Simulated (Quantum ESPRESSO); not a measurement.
**Strain and the band edges of Ca2Pb**

Wanted: volume and shear deformation potentials of Ca2Pb, with elastic constants from the same runs. The cell was relaxed beforehand at this level; its volume lies 2.9 % under that of the starting entry.

Calculated with Quantum ESPRESSO 7.5; DFT PBEsol, scalar-relativistic, plane waves, PseudoDojo stringent norm-conserving pseudopotentials.

### Step 1. The starting structure

It takes space group Fm-3m (No. 225, cubic). Conventional cell: a = 7.528 Å, b = 7.528 Å, c = 7.528 Å, α = 90.00°, β = 90.00°, γ = 90.00°. Nearest to Ca lie 4 Pb at 3.26 Å. Pb has 8 Ca at 3.26 Å nearest. Farther neighbours are not listed.

### Step 2. Ground state

The self-consistent density of the unstrained cell, on which its band runs build.

The input, scf.in:

```
&CONTROL
  calculation = 'scf'
  prefix      = 'x'
  outdir      = './tmp'
  pseudo_dir  = './pseudo'
  tprnfor     = .true.
  tstress     = .true.
/
&SYSTEM
  ibrav       = 0
  nat         = 3
  ntyp        = 2
  ecutwfc     = 88.0
  occupations = 'fixed'
  nbnd        = 23
/
&ELECTRONS
  conv_thr         = 1.0d-12
  mixing_beta      = 0.7
  electron_maxstep = 100
/
ATOMIC_SPECIES
 Ca     40.0780  Ca.upf
 Pb    207.2000  Pb.upf
CELL_PARAMETERS angstrom
     0.000000000    3.764193452    3.764193452
     3.764193452    0.000000000    3.764193452
     3.764193452    3.764193452    0.000000000
ATOMIC_POSITIONS crystal
 Ca     0.750000000   0.750000000   0.750000000
 Ca     0.250000000   0.250000000   0.250000000
 Pb     0.000000000   0.000000000   0.000000000
K_POINTS automatic
 6 6 6 0 0 0
```

Started as:

```console
> OMP_NUM_THREADS=1 mpirun -n 4 pw.x -nk 4 -in scf.in > scf.out
```

Log:

```text
Program PWSCF v.7.5

     This program is part of the open-source Quantum ESPRESSO suite
     for quantum simulation of materials; please cite
         "P. Giannozzi et al., J. Phys.:Condens. Matter 21 395502 (2009);
         "P. Giannozzi et al., J. Phys.:Condens. Matter 29 465901 (2017);
         "P. Giannozzi et al., J. Chem. Phys. 152 154105 (2020);
     in publications or presentations arising from this work. More details at

     Message from routine setup:
[...]
Total force =     0.000000     Total SCF correction =     0.000000

     Computing stress (Cartesian axis) and pressure

          total   stress  (Ry/bohr**3)                   (kbar)     P=       -0.00
  -0.00000002   0.00000000   0.00000000           -0.00        0.00        0.00
   0.00000000  -0.00000002   0.00000000            0.00       -0.00        0.00
   0.00000000   0.00000000  -0.00000002            0.00        0.00       -0.00

     Writing all to output data dir ./tmp/x.save/ :
     XML data file, charge density, pseudopotentials, collected wavefunctions

   JOB DONE.
[key lines of the parts left out:]
!    total energy              =    -573.85656514 Ry
convergence has been achieved in  10 iterations
```

Wall time 17 s (4 MPI ranks of Arm Neoverse V2, shared host); peak memory 0.15 GiB.

This step gave:

```yaml
free_energy: -7807.7163 eV
energy_per_atom: -2602.5721 eV
volume_per_atom: 35.56 Å³
pressure: 0 GPa
gap_on_the_ground_state_mesh: 0.6215 eV
```

At this level the gap is 0.62 eV on the k-mesh of the self-consistent run, which can miss the band edges.

### Step 3. Curvature at the band edges

The curvature is taken from levels at small steps around each extremum, in 13 directions and at two step lengths.

The input, bands.in:

```
&CONTROL
  verbosity = 'high'
  calculation = 'bands'
  prefix      = 'x'
  outdir      = './tmp'
  pseudo_dir  = './pseudo'
/
&SYSTEM
  nbnd = 30
  ibrav       = 0
  nat         = 3
  ntyp        = 2
  ecutwfc     = 88.0
  occupations = 'fixed'
/
&ELECTRONS
  diago_full_acc = .true.
  diago_thr_init = 1.0d-9
  conv_thr         = 1.0d-12
  mixing_beta      = 0.7
  electron_maxstep = 100
/
ATOMIC_SPECIES
 Ca     40.0780  Ca.upf
 Pb    207.2000  Pb.upf
CELL_PARAMETERS angstrom
     0.000000000    3.764193452    3.764193452
     3.764193452    0.000000000    3.764193452
     3.764193452    3.764193452    0.000000000
ATOMIC_POSITIONS crystal
 Ca     0.750000000   0.750000000   0.750000000
 Ca     0.250000000   0.250000000   0.250000000
 Pb     0.000000000   0.000000000   0.000000000
K_POINTS crystal
 212
   0.000000000 -0.500000000 -0.500000000 1
   0.000000000 -0.476036400 -0.476036400 1
   0.023963600 -0.500000000 -0.476036400 1
   0.023963600 -0.476036400 -0.500000000 1
   0.016944824 -0.483055176 -0.466110352 1
  -0.016944824 -0.483055176 -0.500000000 1
   0.016944824 -0.466110352 -0.483055176 1
  -0.016944824 -0.500000000 -0.483055176 1
      [... 204 more points cut here ...]
```

Started as:

```console
> OMP_NUM_THREADS=1 mpirun -n 4 pw.x -nk 4 -in bands.in > bands.out
```

Log:

```text
[banner, memory and clock lines left out]
Program PWSCF v.7.5

     Atomic positions and unit cell read from directory:
     ./tmp/x.save/

     Message from routine setup:
     using ibrav=0 with symmetry is DISCOURAGED, use correct ibrav instead

     G-vector sticks info

     bravais-lattice index     =            0
     lattice parameter (alat)  =      10.0597  a.u.
     unit-cell volume          =     719.8507 (a.u.)^3
     number of atoms/cell      =            3
     number of atomic types    =            2
     number of electrons       =        42.00
[...]
k =-0.7071 0.0339 0.0000 ( 10074 PWs)   bands (ev):

[...]
10.3118  10.3185  10.7151  10.7250  11.5990  12.1780

          k =-0.7071 0.0000 0.0339 ( 10074 PWs)   bands (ev):

[...]
10.3118  10.3185  10.7151  10.7250  11.5990  12.1780

     [... levels at further points cut ...]
          k =-0.1031-0.4364 0.3581 ( 10043 PWs)   bands (ev):

[...]
-15.0782 -15.0693 -15.0483 -15.0204  -8.4635  -8.4587  -8.4552  -8.4177
    -8.4170  -0.5149   5.0989   6.0124   6.7873   8.4099   9.2449   9.6280
     9.6836  10.1156  10.4651  10.7204  10.9551  11.6086

     XML data file, pseudopotentials, collected wavefunctions
```

It took 2.6 min on 4 MPI ranks; peak memory 0.1 GiB; 10 min of CPU time.

This step gave:

- gap: 0.6215 eV
- least direct gap at the extrema: 0.6786 eV

Principal masses from central differences at 0.008 and 0.03 1/Å; none where several bands meet, where no mass tensor could be fitted or where the gap at the point is too small for a parabola; 0.04 and 0.08 1/Å away from Γ, extrapolated to zero step, since the plane-wave count jumps with k; further search points (duplicates, points on the flank of a listed extremum, points without a mass tensor) are left out. Band extrema:

| band | point | k1 | k2 | k3 | valleys in the zone | degeneracy | E - E_VBM (eV) | direct gap there (eV) | m1 (m_e) | m2 (m_e) | m3 (m_e) | DOS mass of one valley (m_e) | conductivity mass (m_e) | non-parabolicity (1/eV) |
| --- | --- | --- | --- | --- | --- | --- | --- | --- | --- | --- | --- | --- | --- | --- |
| conduction | X | 0 | -0.5 | -0.5 | 3 | 1 | 0.6215 | 0.6786 | 0.317 | 0.317 | 0.524 | 0.375 | 0.365 | - |
| conduction | Γ | 0 | 0 | 0 | 1 | 1 | 1.01 | 1.238 | 0.124 | 0.124 | 0.124 | 0.124 | 0.124 | - |
| valence | L | 0 | 0 | -0.5 | 4 | 2 | 0 | 2.239 | - | - | - | - | - | - |

The refined gap is 0.622 eV, within a few meV of the value on the ground-state mesh. Spin–orbit coupling is left out, and with these heavy atoms it can move the edges and change the masses.

### Step 4. Ground state of the strained cell: uniform, +1 %

Uniform scaling of the cell gives the volume potentials and the stiffness against it.

The cell differs from the one that the last finished run ended in (a 5.323 → 5.377 Å, b 5.323 → 5.377 Å, c 5.323 → 5.377 Å).

Changes to scf.in since step 2:

```diff
@@ -17,3 +17,3 @@
 &ELECTRONS
-  conv_thr         = 1.0d-12
+  conv_thr         = 1.0d-10
   mixing_beta      = 0.7
@@ -25,5 +25,5 @@
 CELL_PARAMETERS angstrom
-     0.000000000    3.764193452    3.764193452
-     3.764193452    0.000000000    3.764193452
-     3.764193452    3.764193452    0.000000000
+     0.000000000    3.801835387    3.801835387
+     3.801835387    0.000000000    3.801835387
+     3.801835387    3.801835387    0.000000000
 ATOMIC_POSITIONS crystal
@@ -33,2 +33,2 @@
 K_POINTS automatic
- 6 6 6 0 0 0
+ 4 4 4 0 0 0
```

Started as:

```console
> OMP_NUM_THREADS=1 mpirun -n 4 pw.x -nk 4 -in scf.in > scf.out
```

Log:

```text
[banner, memory and clock lines left out]
Program PWSCF v.7.5

     Message from routine setup:
     using ibrav=0 with symmetry is DISCOURAGED, use correct ibrav instead

     G-vector sticks info

     bravais-lattice index     =            0
     lattice parameter (alat)  =      10.1603  a.u.
     unit-cell volume          =     741.6628 (a.u.)^3
     number of atoms/cell      =            3
     number of atomic types    =            2
     number of electrons       =        42.00
[...]
atom    3 type  2   force =     0.00000000    0.00000000    0.00000000

     Total force =     0.000000     Total SCF correction =     0.000000

     Computing stress (Cartesian axis) and pressure

          total   stress  (Ry/bohr**3)                   (kbar)     P=       -9.12
  -0.00006197   0.00000000   0.00000000           -9.12        0.00        0.00
   0.00000000  -0.00006197   0.00000000            0.00       -9.12        0.00
  -0.00000000   0.00000000  -0.00006197           -0.00        0.00       -9.12

     XML data file, charge density, pseudopotentials, collected wavefunctions
[key lines of the parts left out:]
!    total energy              =    -573.85405798 Ry
convergence has been achieved in   9 iterations
```

Run time: 8.7 s. Hardware: 4 MPI ranks; peak memory 0.22 GiB; 35 s of CPU time.

A gap read on the k-mesh alone can miss the band edges.

### Step 5. Strained cell: uniform, +1 %

The levels at the band extrema in this cell.

The input, bands.in:

```
&CONTROL
  verbosity = 'high'
  calculation = 'bands'
  prefix      = 'x'
  outdir      = './tmp'
  pseudo_dir  = './pseudo'
/
&SYSTEM
  nbnd = 28
  ibrav       = 0
  nat         = 3
  ntyp        = 2
  ecutwfc     = 88.0
  occupations = 'fixed'
/
&ELECTRONS
  diago_full_acc = .true.
  diago_thr_init = 1.0d-9
  conv_thr         = 1.0d-10
  mixing_beta      = 0.7
  electron_maxstep = 100
/
ATOMIC_SPECIES
 Ca     40.0780  Ca.upf
 Pb    207.2000  Pb.upf
CELL_PARAMETERS angstrom
     0.000000000    3.801835387    3.801835387
     3.801835387    0.000000000    3.801835387
     3.801835387    3.801835387    0.000000000
ATOMIC_POSITIONS crystal
 Ca     0.750000000   0.750000000   0.750000000
 Ca     0.250000000   0.250000000   0.250000000
 Pb     0.000000000   0.000000000   0.000000000
K_POINTS crystal
 8
   0.000000000  0.500000000  0.500000000 1
   0.500000000  0.000000000  0.500000000 1
   0.500000000  0.500000000  0.000000000 1
   0.000000000  0.000000000  0.000000000 1
   0.000000000  0.500000000  0.000000000 1
   0.500000000  0.000000000  0.000000000 1
   0.000000000  0.000000000  0.500000000 1
   0.500000000  0.500000000  0.500000000 1
```

Started as:

```console
> OMP_NUM_THREADS=1 mpirun -n 4 pw.x -nk 4 -in bands.in > bands.out
```

Log:

```text
[banner, memory and clock lines left out]
Program PWSCF v.7.5

     Atomic positions and unit cell read from directory:
     ./tmp/x.save/

     Message from routine setup:
     using ibrav=0 with symmetry is DISCOURAGED, use correct ibrav instead

     G-vector sticks info

     bravais-lattice index     =            0
     lattice parameter (alat)  =      10.1603  a.u.
     unit-cell volume          =     741.6628 (a.u.)^3
     number of atoms/cell      =            3
     number of atomic types    =            2
     number of electrons       =        42.00
[...]
9.9904   9.9904  10.3735  10.3735

          k = 0.0000 0.0000 0.7071 ( 10326 PWs)   bands (ev):

[...]
9.9904   9.9904  10.3735  10.3735

          k = 0.0000 0.0000 0.0000 ( 10417 PWs)   bands (ev):

[...]
11.0646  11.0646  11.0646  11.3833

     [... levels at further points cut ...]
          k = 0.3536 0.3536 0.3536 ( 10332 PWs)   bands (ev):

[...]
-15.4253 -15.4251 -15.4235 -15.4235  -8.7182  -8.7090  -8.7090  -8.6734
    -8.6734  -0.7854   4.5422   6.5462   6.5462   8.6648   8.8297   8.8297
     9.2893   9.8524   9.8524  10.0543

     XML data file, pseudopotentials, collected wavefunctions
```

Run time: 6.3 s. Hardware: 4 MPI ranks; peak memory 0.22 GiB; 25 s of CPU time.

From the highest filled level of the list; bands 1 to 21 are filled. Levels at the listed points:

| k1 | k2 | k3 | band 19 (eV) | band 20 (eV) | band 21 (eV) | band 22 (eV) | band 23 (eV) | band 24 (eV) |
| --- | --- | --- | --- | --- | --- | --- | --- | --- |
| 0 | 0.5 | 0.5 | -2.006 | -0.0756 | -0.0756 | 0.6214 | 1.534 | 2.282 |
| 0.5 | 0 | 0.5 | -2.006 | -0.0756 | -0.0756 | 0.6214 | 1.534 | 2.282 |
| 0.5 | 0.5 | 0 | -2.006 | -0.0756 | -0.0756 | 0.6214 | 1.534 | 2.282 |
| 0 | 0 | 0 | -0.206 | -0.206 | -0.206 | 0.8933 | 1.878 | 1.878 |
| 0 | 0.5 | 0 | -2.004 | 0 | 0 | 2.119 | 2.284 | 2.284 |
| 0.5 | 0 | 0 | -2.004 | 0 | 0 | 2.119 | 2.284 | 2.284 |
| 0 | 0 | 0.5 | -2.004 | 0 | 0 | 2.119 | 2.284 | 2.284 |
| 0.5 | 0.5 | 0.5 | -2.004 | 0 | 0 | 2.119 | 2.284 | 2.284 |

### Step 6. Ground state of the strained cell: uniform, -1 %

The same strain reversed: the difference of the two runs gives the linear term.

The cell differs from the one that the last finished run ended in (a 5.377 → 5.270 Å, b 5.377 → 5.270 Å, c 5.377 → 5.270 Å).

Changes to scf.in since step 4:

```diff
@@ -25,5 +25,5 @@
 CELL_PARAMETERS angstrom
-     0.000000000    3.801835387    3.801835387
-     3.801835387    0.000000000    3.801835387
-     3.801835387    3.801835387    0.000000000
+     0.000000000    3.726551517    3.726551517
+     3.726551517    0.000000000    3.726551517
+     3.726551517    3.726551517    0.000000000
 ATOMIC_POSITIONS crystal
```

Started as:

```console
> OMP_NUM_THREADS=1 mpirun -n 4 pw.x -nk 4 -in scf.in > scf.out
```

Log:

```text
[banner, memory and clock lines left out]
Program PWSCF v.7.5

     Message from routine setup:
     using ibrav=0 with symmetry is DISCOURAGED, use correct ibrav instead

     G-vector sticks info

     bravais-lattice index     =            0
     lattice parameter (alat)  =       9.9591  a.u.
     unit-cell volume          =     698.4704 (a.u.)^3
     number of atoms/cell      =            3
     number of atomic types    =            2
     number of electrons       =        42.00
[...]
atom    3 type  2   force =     0.00000000    0.00000000    0.00000000

     Total force =     0.000000     Total SCF correction =     0.000000

     Computing stress (Cartesian axis) and pressure

          total   stress  (Ry/bohr**3)                   (kbar)     P=        9.38
   0.00006377   0.00000000   0.00000000            9.38        0.00        0.00
   0.00000000   0.00006377   0.00000000            0.00        9.38        0.00
   0.00000000   0.00000000   0.00006377            0.00        0.00        9.38

     XML data file, charge density, pseudopotentials, collected wavefunctions
[key lines of the parts left out:]
!    total energy              =    -573.85414463 Ry
convergence has been achieved in   8 iterations
```

Wall time 8.2 s (4 MPI ranks); peak memory 0.22 GiB.

The run ends at a pressure of 0.94 GPa.

### Step 7. Strained cell: uniform, -1 %

Changes to bands.in since step 5:

```diff
@@ -26,5 +26,5 @@
 CELL_PARAMETERS angstrom
-     0.000000000    3.801835387    3.801835387
-     3.801835387    0.000000000    3.801835387
-     3.801835387    3.801835387    0.000000000
+     0.000000000    3.726551517    3.726551517
+     3.726551517    0.000000000    3.726551517
+     3.726551517    3.726551517    0.000000000
 ATOMIC_POSITIONS crystal
```

Started as:

```console
> OMP_NUM_THREADS=1 mpirun -n 4 pw.x -nk 4 -in bands.in > bands.out
```

Log:

```text
[banner, memory and clock lines left out]
Program PWSCF v.7.5

     Atomic positions and unit cell read from directory:
     ./tmp/x.save/

     Message from routine setup:
     using ibrav=0 with symmetry is DISCOURAGED, use correct ibrav instead

     G-vector sticks info

     bravais-lattice index     =            0
     lattice parameter (alat)  =       9.9591  a.u.
     unit-cell volume          =     698.4704 (a.u.)^3
     number of atoms/cell      =            3
     number of atomic types    =            2
     number of electrons       =        42.00
[...]
10.6708  10.6708  11.0969  11.0969

          k = 0.0000 0.0000 0.7071 (  9762 PWs)   bands (ev):

[...]
10.6708  10.6708  11.0969  11.0969

          k = 0.0000 0.0000 0.0000 (  9721 PWs)   bands (ev):

[...]
11.8812  11.8812  11.8812  12.2140

     [... levels at further points cut ...]
          k = 0.3536 0.3536 0.3536 (  9756 PWs)   bands (ev):

[...]
-14.6901 -14.6893 -14.6871 -14.6871  -8.1569  -8.1442  -8.1442  -8.1057
    -8.1057  -0.2863   5.0507   7.1049   7.1049   9.4563   9.4669   9.4669
     9.9236  10.5291  10.5291  10.7535

     XML data file, pseudopotentials, collected wavefunctions
```

It took 6.2 s on 4 MPI ranks; peak memory 0.22 GiB; 24 s of CPU time.

From the highest filled level of the list; bands 1 to 21 are filled. Levels at the listed points:

| k1 | k2 | k3 | band 19 (eV) | band 20 (eV) | band 21 (eV) | band 22 (eV) | band 23 (eV) | band 24 (eV) |
| --- | --- | --- | --- | --- | --- | --- | --- | --- |
| 0 | 0.5 | 0.5 | -2.06 | -0.0375 | -0.0375 | 0.6004 | 1.635 | 2.325 |
| 0.5 | 0 | 0.5 | -2.06 | -0.0375 | -0.0375 | 0.6004 | 1.635 | 2.325 |
| 0.5 | 0.5 | 0 | -2.06 | -0.0375 | -0.0375 | 0.6004 | 1.635 | 2.325 |
| 0 | 0 | 0 | -0.2555 | -0.2555 | -0.2555 | 1.118 | 1.909 | 1.909 |
| 0 | 0.5 | 0 | -2.054 | 0 | 0 | 2.351 | 2.362 | 2.362 |
| 0.5 | 0 | 0 | -2.054 | 0 | 0 | 2.351 | 2.362 | 2.362 |
| 0 | 0 | 0.5 | -2.054 | 0 | 0 | 2.351 | 2.362 | 2.362 |
| 0.5 | 0.5 | 0.5 | -2.054 | 0 | 0 | 2.351 | 2.362 | 2.362 |

### Step 8. Ground state of the strained cell: along z, +1 %

A stretch along z lowers the symmetry: it can split degenerate edges and shift valleys on the z axis against those on x and y.

The cell differs from the one that the last finished run ended in (a 5.270 → 5.350 Å, b 5.270 → 5.350 Å, c 5.270 → 5.323 Å, γ 60.0 → 59.7°).

Changes to scf.in since step 6:

```diff
@@ -25,5 +25,5 @@
 CELL_PARAMETERS angstrom
-     0.000000000    3.726551517    3.726551517
-     3.726551517    0.000000000    3.726551517
-     3.726551517    3.726551517    0.000000000
+     0.000000000    3.764193452    3.801835387
+     3.764193452    0.000000000    3.801835387
+     3.764193452    3.764193452    0.000000000
 ATOMIC_POSITIONS crystal
```

Started as:

```console
> OMP_NUM_THREADS=1 mpirun -n 4 pw.x -nk 4 -in scf.in > scf.out
```

Log:

```text
[banner, memory and clock lines left out]
Program PWSCF v.7.5

     Message from routine setup:
     using ibrav=0 with symmetry is DISCOURAGED, use correct ibrav instead

     G-vector sticks info

     bravais-lattice index     =            0
     lattice parameter (alat)  =      10.1101  a.u.
     unit-cell volume          =     727.0492 (a.u.)^3
     number of atoms/cell      =            3
     number of atomic types    =            2
     number of electrons       =        42.00
[...]
atom    3 type  2   force =     0.00000000    0.00000000    0.00000000

     Total force =     0.000000     Total SCF correction =     0.000000

     Computing stress (Cartesian axis) and pressure

          total   stress  (Ry/bohr**3)                   (kbar)     P=       -3.50
  -0.00001278  -0.00000000  -0.00000000           -1.88       -0.00       -0.00
  -0.00000000  -0.00001278   0.00000000           -0.00       -1.88        0.00
   0.00000000  -0.00000000  -0.00004574            0.00       -0.00       -6.73

     XML data file, charge density, pseudopotentials, collected wavefunctions
[key lines of the parts left out:]
!    total energy              =    -573.85460505 Ry
convergence has been achieved in   8 iterations
```

The job ended after 14 s (4 MPI ranks; peak memory 0.22 GiB; 54 s of CPU time).

The run ends at a pressure of -0.35 GPa.

(Part 1 of 3 ends here.)

[Launcher and loader lines and one remark on files are left out of these logs.]

[Logs are printed without paths, hosts, clocks, repeated set-up lines and the standing remarks that a program may print on its own settings, such as how far it seeks lower states.]

[Hosts, paths, dates, database ids (printed as entryN), source tags and the programs' standing remarks are cut or masked in the printed files.]
